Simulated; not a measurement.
# The substitutional impurity Te_O in Li2O (Fm-3m) at charge +1, part 2 of 2

Wanted: the geometry of Te_O at charge +1 in Li2O (Fm-3m), and the states that it brings. We take a cell of 81 host atoms with 1 O taken out and 1 Te put in.

Plane-wave PAW DFT, PBEsol and r2SCAN; relaxation and single points of a defect supercell at fixed charge in a uniform background.

So far: Starting point; Relaxation, PBEsol.

### Step 3. Single point

Level of this step: plane-wave PAW DFT, PBEsol; single point of a charged defect supercell on the structure relaxed with PBEsol; PAW set soft_1.

The relaxed structure is kept and the sampling changed to a 2×2×2 shifted mesh. This run also reports how far each state near the gap is spread, and the spin density at the nuclei.

The sampling is now a 2×2×2 shifted mesh.

qp1_M1.point/input.yaml

```yaml
crystal:
  checkpoint: "../qp1_M1.relax.run"
  host: checkpoint
total_charge: 1
basis:
  ecutwfc: 420
  xc_grid: 2
hamiltonian:
  xc: pbesol
  pseudopotentials: { kind: paw, paw: { folder: soft_1 }, xc_functional: pbe }
kpoints:
  mp_grid: { grid: [2, 2, 2], shift: [0.5, 0.5, 0.5] }
magnetization:
  spin_polarized: true
  initial_magnetization: 1
  spin_locking: { lock_magnetization: hard }
scf:
  occupations: { method: fermi_dirac, width: 0.01 }
  max_iter: 80
output:
  forces: true
  eigenvalues: true
  charged_corrections:
    epsilon: 2.94
    static_epsilon: 7.44
    defect_position: [0.666667, 0.333333, 0.666667]
  eigenstates: { localisation: true }
  populations: true
  efg: {}
checkpoint:
  read: "../qp1_M1.relax.run"
  write: "../qp1_M1.point.run"
  compress: false
  write_wavefunctions: false
  write_every: 100000
```

Command:

```console
> dft run input.yaml --threads 4 --pin off --max-ram 7536MiB --backend cpu --events-out ev --progress --plain --runs-dir out
```

Numbers of over 12 decimals in the logs are rounded to 6 here.

Log:

```text
[...]
crystal.checkpoint: the structure is that of <dir>, a `relax` run, at its step 7: its result, under pbesol at a charge of 1 e; 81 atoms read, 0 with a starting moment; crystal.structure_sha256 for this input is
Te: output.efg is read without spin–orbit coupling, which moves field gradients at and beside such atoms by some per cent and up to a factor of two; PAW files take it under magnetization.noncollinear and magnetization.spin_orbit
[...]
Crystal: 81 atoms, lattice volume = 647.690 Å³
Basis set: ecut = 420 eV, 12627 PW (Γ), exchange–correlation on 144×144×144 points (8 copies of the dense FFT grid, shifted against one another)
Bands: 248, of which v1, the nominal top of the filled ones, is band 167 counted from 1 (166 counted from 0)
Symmetry: 1 space group operations
[...]
k-points: 4 of 8 (time reversal used)
[...]
Stability of the state it starts from, as read at its close in the collinear treatment: not read negative (Ritz values of 1 − χ₀K, real part plus size of imaginary part, from 1.1 to 1.3, by its mixing steps under no symmetry); [...]
Starting moments: Σ|m| = 1 μB on 81 of 81 sites; this step starts from the density that it was given
[...]
iter 1 solved again at ethr=3.16e-5 eV; its pass at ethr=3.10e-3 eV (dr2=1.05e-1 eV) is discarded
[...]
SCF iter  11: F=-32527.278293 eV  HF=-32527.278293 eV  |F-HF|=9.02e-10  |Δ(HF+E_count)|=   2.59e-9  Δρ=3.10e-7 (↑2.08e-7 ↓3.10e-7)  dr2=1.39e-9  dr2_m=7.48e-11  M=1.000 μB ∫|m|=1.076 μB  ethr=1.53e-12  ⟨swp⟩=3.0  Hψ=3746  notcnv=0
SCF 1 converged in 11 iterations: F = -32527.278293 eV  dr2 = 1.39e-9
[...]
SCF converged after 11 iterations
[...]
Magnetization: 1.0000 μB (167.0000 up, 166.0000 down)
Absolute magnetization: 1.0722 μB (∫|ρ↑−ρ↓|, with the PAW one-centre terms)
[...]
Per-site moments (μB) at R_I (Å): [(0.00139701, 0.810471), (1.157001559478582e-6, 0.806248), (3.5502740075279854e-5, 0.795673), [... 78 left out ...]
Free energy (F): -32527.278293 eV
[...]
Internal energy: -32527.276220 eV  (E = F + TS)
E sigma→0 (E₀):  -32527.277256 eV
Entropy (-TS):   -0.002072 eV (-0.026 meV/atom)
Fermi energy:    4.382420 (↑ 6.379283, ↓ 4.382420) eV
[...]
--- Forces (eV/Å), atoms counted from 1 ---
  atom   1  Li     0.00845077    -0.07367191     0.01727588
  atom   2  Li    -0.00171403    -0.01100904    -0.00206106
  [... 28 atoms left out ...]
  atom  31  Li     0.02131962    -0.00121909     0.01598153
  [... 2 atoms left out ...]
  atom  34  Li     0.02568772    -0.11377653     0.02272343
  [... 4 atoms left out ...]
  atom  39  O      0.09356479    -0.02124459    -0.06243340
  atom  40  Li     0.04535063    -0.02291623     0.13336012
  [... 3 atoms left out ...]
  atom  44  Li    -0.00536913     0.10710348    -0.13045168
  [... 13 atoms left out ...]
  atom  58  Li     0.00886599    -0.10047752     0.12721074
  [... 3 atoms left out ...]
  atom  62  Li    -0.04716316     0.02408917    -0.13609946
  [... 5 atoms left out ...]
  atom  68  Li    -0.02661693     0.10988814    -0.02049543
  [... 2 atoms left out ...]
  atom  71  Li    -0.02195570    -0.00003057    -0.01805811
  atom  72  Te    -0.00851058    -0.00131137     0.00656100
  [... 9 atoms left out ...]
  max |Σ_I F_I| component: 4.08e-7 eV/Å
--- PAW observables at the nuclei: V_zz in 10²¹ V/m², potentials from the cell's mean, atoms counted from 1 ---
  [... 60 lines on atoms farther from the defect left out ...]
  atom  31  Li V_zz =    +0.249234   η = 0.0323   by run symmetry: allowed
            electrostatic potential = -167.528768 V   contact ρ = 93.294483 e/Å³   contact ρ_s (e/Å³): all electrons -0.007692, valence -0.007599
  [... 4 lines on atoms farther from the defect left out ...]
  atom  34  Li V_zz =    +0.339584   η = 0.2270   by run symmetry: allowed
[...]
atom  39  O  V_zz =    +0.655747   η = 0.6851   by run symmetry: allowed
[...]
atom  40  Li V_zz =    +0.281945   η = 0.2076   by run symmetry: allowed
[...]
atom  44  Li V_zz =    +0.305222   η = 0.3709   by run symmetry: allowed
[...]
atom  58  Li V_zz =    +0.304861   η = 0.3437   by run symmetry: allowed
[...]
atom  62  Li V_zz =    +0.281358   η = 0.2155   by run symmetry: allowed
[...]
atom  68  Li V_zz =    +0.338160   η = 0.2199   by run symmetry: allowed
[...]
atom  71  Li V_zz =    +0.249699   η = 0.0319   by run symmetry: allowed
[...]
atom  72  Te V_zz =   +43.220652   η = 0.7263   by run symmetry: allowed
[...]
--- Charged-cell corrections in eV (Makov–Payne, q = +1.000 e, ε = 2.940 of the electrons, 7.440 with the ions) ---
[...]
E_corr1          = +0.817507  (monopole, q²α_M/2εL)
  F Makov-Payne    = n/a  (the rows are of the electrons' constant alone; dft place-levels tells what screens the charge)
[...]
--- Band table (eV; the first three rows and the last of 8) ---
[...]
[... further k-points left out ...]
--- Löwdin populations: 81 sites ---
  site symbol       q [e]    m [muB]
     0     Li      2.2818    -0.0007
     1     Li      2.2781    -0.0001
  [... 28 atoms left out ...]
    30     Li      2.3005    -0.0015
  [... 2 atoms left out ...]
    33     Li      2.2960     0.0007
  [... 4 atoms left out ...]
    38      O      7.2267     0.0840
    39     Li      2.2998    -0.0005
  [... 3 atoms left out ...]
    43     Li      2.2980    -0.0000
  [... 13 atoms left out ...]
    57     Li      2.2981     0.0000
  [... 3 atoms left out ...]
    61     Li      2.2998    -0.0005
  [... 5 atoms left out ...]
    67     Li      2.2962     0.0008
  [... 2 atoms left out ...]
    70     Li      2.3004    -0.0015
    71     Te     16.6451     0.5499
  [... 9 atoms left out ...]
  spilling = 0.012668 (of n_electrons = 333.000000)
```

Run time: 2.6 min. Hardware: 4 threads of Arm Neoverse V1, shared host; peak memory 3.5 GiB; 10 min of CPU time.

Under PBEsol at a 2×2×2 shifted mesh the largest force component on this structure is 0.14 eV/Å, so it isn't at rest in these settings.

States next to the filling edge at the first k-point, on the run's own zero (eigenstates.tsv). The participation number counts the atoms that a state is spread over, of 81; bands count from 0.

```csv
spin,band,energy (eV),occupation,participation,largest share on,share
down,159,3.119,1.00,31.9,O21,0.05
down,160,3.168,1.00,25.0,O66,0.07
down,161,3.174,1.00,23.9,O15,0.07
down,162,3.276,1.00,25.5,O12,0.06
down,163,3.282,1.00,26.6,O66,0.05
down,164,4.318,1.00,7.0,Te72,0.33
down,165,4.403,0.11,7.3,Te72,0.32
down,166,4.574,0.00,6.7,Te72,0.34
down,167,8.926,0.00,70.4,Li40,0.02
down,168,8.940,0.00,73.0,Li58,0.03
down,169,8.950,0.00,72.8,Li68,0.03
up,161,3.142,1.00,25.3,O15,0.07
up,162,3.260,1.00,26.0,O12,0.06
up,163,3.269,1.00,26.4,O42,0.05
up,164,4.167,1.00,7.7,Te72,0.30
up,165,4.205,1.00,7.3,Te72,0.32
up,166,4.210,1.00,7.5,Te72,0.31
up,167,8.916,0.00,72.3,Li40,0.03
up,168,8.927,0.00,73.6,Li58,0.03
up,169,8.940,0.00,69.9,Li68,0.02
up,170,9.215,0.00,71.4,Li71,0.03
up,171,9.523,0.00,66.9,Li40,0.03
```

Löwdin populations of the atoms near the centre, and their excess over far atoms of the same element, which can also hold differences between inequivalent host sites (the log counts sites from 0):

```csv
atom,distance from the centre (Å),electrons,excess
Te72,0.01,16.645,-
Li40,2.37,2.300,0.020
Li71,2.38,2.300,0.021
Li31,2.38,2.301,0.021
Li62,2.39,2.300,0.020
Li44,2.40,2.298,0.018
Li58,2.40,2.298,0.018
Li68,2.42,2.296,0.016
```

The largest moments in the atoms' spheres: Te72 0.19, O39 0.07, O15 0.07, O57 0.06, O78 0.06, O54 0.03 μB.

Isotropic hyperfine couplings from the contact spin densities (Fermi contact term with core polarisation, no dipolar part), the largest:

```csv
atom,isotope,distance from the centre (Å),contact spin density (e/Å³),A (MHz)
Te72,125Te,0.01,-0.503,106.0
O39,17O,3.27,0.0976,-8.8
O15,17O,3.27,0.0933,-8.4
O57,17O,3.31,0.0611,-5.5
O78,17O,3.30,0.0604,-5.4
O66,17O,3.32,0.0242,-2.2
O69,17O,3.32,0.0239,-2.1
O54,17O,3.32,0.0238,-2.1
O9,17O,3.34,0.0235,-2.1
Li71,7Li,2.38,-0.00771,-2.0
```

### Step 4. Single point, r2SCAN

r2SCAN on the same structure is run to see how far the result rests on the functional, though not on the errors that semilocal functionals share; the sampling changes too, to one point at (¼, ¼, ¼), so differences hold both changes. This run also reports how far each state near the gap is spread, and the spin density at the nuclei.

The sampling is now one point at (¼, ¼, ¼).

qp1_M1.r2scan/input.yaml

```yaml
crystal:
  checkpoint: "../qp1_M1.relax.run"
  host: checkpoint
total_charge: 1
basis:
  ecutwfc: 500
  xc_grid: 2
hamiltonian:
  xc: r2scan
  pseudopotentials: { kind: paw, paw: { folder: soft_1 } }
kpoints:
  mp_grid: { grid: [1, 1, 1], shift: [0.25, 0.25, 0.25] }
magnetization:
  spin_polarized: true
  initial_magnetization: 1
  spin_locking: { lock_magnetization: hard }
scf:
  occupations: { method: fermi_dirac, width: 0.01 }
  max_iter: 80
output:
  forces: true
  eigenvalues: true
  charged_corrections:
    epsilon: 2.94
    static_epsilon: 7.44
    defect_position: [0.666667, 0.333333, 0.666667]
  eigenstates: { localisation: true }
  populations: true
  efg: {}
checkpoint:
  write: "../qp1_M1.r2scan.run"
  compress: false
  write_wavefunctions: false
  write_every: 100000
```

Log:

```text
[...]
Warning: This run holds its total moment fixed (magnetization.spin_locking.lock_magnetization: hard) and mixes its density by anderson or broyden (scf.mixing.algorithm, typed or taken by auto). [...]
[...]
Crystal: 81 atoms, lattice volume = 647.690 Å³
Basis set: ecut = 500 eV, 16457 PW (Γ), exchange–correlation on 144×144×144 points (8 copies of the dense FFT grid, shifted against one another)
Bands: 248, of which v1, the nominal top of the filled ones, is band 167 counted from 1 (166 counted from 0)
Symmetry: 1 space group operations
[...]
k-points: 1
[...]
Starting moments: Σ|m| = 1 μB on 1 of 81 sites
[...]
atom  72  Te V_zz =   +82.219197   η = 0.0317   by run symmetry: allowed
[...]
E_corr1          = +0.817507  (monopole, q²α_M/2εL)
[...]
--- Band table (eV) ---
[...]
--- Löwdin populations: 81 sites ---
  site symbol       q [e]    m [muB]
     0     Li      2.2646    -0.0021
     1     Li      2.2611    -0.0001
[...]
30     Li      2.2853    -0.0025
[...]
33     Li      2.2804     0.0015
[...]
38      O      7.2637     0.1110
    39     Li      2.2855    -0.0024
[...]
43     Li      2.2829    -0.0004
[...]
57     Li      2.2830    -0.0003
  [... 3 atoms left out ...]
    61     Li      2.2855    -0.0025
  [... 5 atoms left out ...]
    67     Li      2.2805     0.0016
  [... 2 atoms left out ...]
    70     Li      2.2852    -0.0025
    71     Te     16.6282     0.6076
  [... 9 atoms left out ...]
  spilling = 0.011726 (of n_electrons = 333.000000)
[key lines of the parts left out:]
SCF converged after 19 iterations
Magnetization: 1.0000 μB (167.0000 up, 166.0000 down)
Free energy (F): -32944.693024 eV
Fermi energy:    4.411318 (↑ 6.776832, ↓ 4.411318) eV
```

Elapsed: 100 s, on 4 threads; peak memory 2.6 GiB; 6.5 min of CPU time.

Under r2SCAN at one point at (¼, ¼, ¼) the largest force component on this structure is 0.04 eV/Å.

Under r2SCAN at one point at (¼, ¼, ¼), the highest filled state is spin down, spread over 7 of 81 atoms, and the lowest empty one, 0.39 eV above it, is spin down, spread over 6 of 81 atoms.

The largest moments in the atoms' spheres: Te72 0.21, O39 0.10, O15 0.10, O57 0.05, O78 0.05, O66 0.02 μB.

Contact couplings A = (2/3) μ0 ge μB gN μN ρs / (2S h), for each element's most abundant magnetic isotope:

```csv
atom,isotope,distance from the centre (Å),contact spin density (e/Å³),A (MHz)
Te72,125Te,0.01,-0.425,89.6
O39,17O,3.27,0.247,-22.2
O15,17O,3.27,0.237,-21.3
O57,17O,3.31,0.109,-9.8
O78,17O,3.30,0.108,-9.7
```

From the caveats of place-levels on the PBEsol run of this state at a 2×2×2 shifted mesh, each cut to its opening words:

- charge +1 (1 μB): it parts from the run at its places by a charge that spreads by about 1.6 Å along one vector (1.4 Å or more is wide), by its potential at epsilon 2.94, taken [...]
- charge +1 (1 μB): its alignment with the host at atomic sites is doubtful: the mean over the far sites moves by +0.3988 eV from their farther parts to their nearer, more than [...]
- charge +1 (1 μB): its displacements don't fall off away from the defect: farther atoms stand 0.026 Å off the host's places

### Step 5. Summary of results

* charge: +1
* total moment: 1.00 μB, locked in the input
* energy gained in the first finished relaxation of this state as set up: 8.74 eV, from the randomly displaced start
* largest displacement from the ideal sites (PBEsol): 0.45 Å
* neighbours of Te72 (PBEsol): Li 2.38, Li 2.38, Li 2.38, Li 2.38, Li 2.40, Li 2.40, Li 2.42, Li 2.43 Å
* correction by place-levels, image charge and alignment (PBEsol): 0.83 eV
* move of Te72 off its site: 0.01 Å
* states at the filling edge (PBEsol, 2×2×2 shifted mesh): filled in part
* largest moment in an atom's sphere (PBEsol, 2×2×2 shifted mesh): 0.19 μB on Te72
* highest filled state at the first k-point (r2SCAN, one point at (¼, ¼, ¼)): spin down, spread over 7 of 81 atoms
* lowest empty state at the first k-point (r2SCAN, one point at (¼, ¼, ¼)): 0.39 eV above it, spin down, spread over 6 of 81 atoms
* largest moment in an atom's sphere (r2SCAN, one point at (¼, ¼, ¼)): 0.21 μB on Te72
* largest contact hyperfine coupling (r2SCAN, one point at (¼, ¼, ¼)): 90 MHz (125Te, Te72)

At charge +1 the cell relaxes by 8.74 eV from its start (a figure that depends in part on that start) in its first finished relaxation; after the last one (PBEsol) atoms stand up to 0.45 Å from the ideal sites; at the first k-point (r2SCAN, one point at (¼, ¼, ¼)) the highest filled state is spread over 7 of 81 atoms and the lowest empty one lies 0.39 eV above it. place-levels (PBEsol) holds charge +1 at 1 μB, and puts (+1/0) at 0.76 eV above the valence top, with a gap of 4.88 eV. The energy fell by 8.735 eV from the randomly displaced start; against the sites as typed, Li34 ends farthest off, by 0.45 Å, once the mean shift is taken out. Under PBEsol at a 2×2×2 shifted mesh the largest force component on this structure is 0.14 eV/Å, so it isn't at rest in these settings. Against a neutral run at the same places, place-levels reads the difference in charge as wide (1.65 Å where it is widest against the cell, wide from 1.37 Å); the carrier so read can be that of either run. Under PBEsol at a 2×2×2 shifted mesh, some levels at the filling edge are filled in part, under a smearing of 0.01 eV. Limits (PBEsol results): PBEsol makes the gap too small and tends to spread out bound carriers; spin–orbit coupling, which can matter with heavy atoms, is left out; force components of up to 0.14 eV/Å remain in a run at the final settings.

[Logs are printed without paths, hosts, clocks, repeated set-up lines and the standing remarks that a program may print on its own settings, such as how far it seeks lower states.]

[Hosts, paths, dates, database ids (printed as entryN), source tags and the programs' standing remarks are cut or masked in the printed files.]

[A defect's name tells the site on which it was built; relaxed atoms can leave that site.]

[For some hosts the program warned that the k-mesh of the response run may be too coarse for force constants and the static dielectric constant; such warnings are not shown here.]
